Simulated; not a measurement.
## AgBr (Fm-3m): from the cell to its phonons

It takes space group Fm-3m (No. 225, cubic). Conventional cell: a = 5.842 Å, b = 5.842 Å, c = 5.842 Å, α = 90.00°, β = 90.00°, γ = 90.00°. Nearest to Ag lie 6 Br at 2.92 Å. Br has 6 Ag at 2.92 Å nearest. Farther neighbours and most contacts between anions are not listed.

```xyz
2
Lattice="0.0000 2.9208 2.9208 2.9208 0.0000 2.9208 2.9208 2.9208 0.0000" Properties=species:S:1:pos:R:3 pbc="T T T"
Ag    0.0000    0.0000    0.0000
Br    2.9208    2.9208    2.9208
```

- method: DFT PBE, scalar-relativistic, plane waves, PAW; PAW set soft_1
- program: unnamed code
- settings of one run: cutoff 420 eV, 8×8×8 k-mesh, 4×4×4 q-mesh, fixed occupations, PAW set soft 1
- cost: 3 runs, 2.5 min in all on 4 threads of Arm Neoverse V1, shared host (the runs of this entry)
- notes: The database entry behind the starting cell differs from later determinations by our own check (about 0.6 % short of the room-temperature cell). With the macroscopic field of the longitudinal modes the top of the zone-centre spectrum lies at 115 cm⁻¹, against 68 cm⁻¹ without it. These are harmonic frequencies at zero temperature: anharmonic shifts, linewidths and thermal expansion are left out.
- space group (within 0.01 Å): Fm-3m
- volume per atom: 24.9 Å³
- gap on the k-mesh: 0.688 eV
- highest optical mode at the zone centre (no LO-TO term): 67.6 cm⁻¹
- top of the zone-centre spectrum with the field: 115 cm⁻¹
- lowest optical zone-centre mode: 67.6 cm⁻¹
- mean high-frequency dielectric constant: 5.92
- mean static dielectric constant: 17.1
- largest Born charge (third of the trace): 1.54 e
- lowest mode on the q mesh (acoustic modes at Γ apart): 14.2 cm⁻¹
- highest frequency on the path or at a solved wavevector: 119 cm⁻¹
- zero-point energy per atom: 12.3 meV
- heat capacity at 300 K: 24.7 J/(mol atoms K)
- vibrational entropy at 300 K: 56.5 J/(mol atoms K)
- Debye temperature (second moment): 134 K
- imaginary modes on the 4×4×4 q mesh: none

The structure is a minimum as far as tested: no mode is imaginary at the 8 irreducible wavevectors of the 4×4×4 mesh, and the softest away from the acoustic zeros lies at 14 cm⁻¹. Without the field, the optical modes at Γ form one degenerate level at 68 cm⁻¹.

[Logs are printed without paths, hosts, clocks, repeated set-up lines and the standing remarks that a program may print on its own settings, such as how far it seeks lower states.]

[Hosts, paths, dates, database ids (printed as entryN), source tags and the programs' standing remarks are cut or masked in the printed files.]
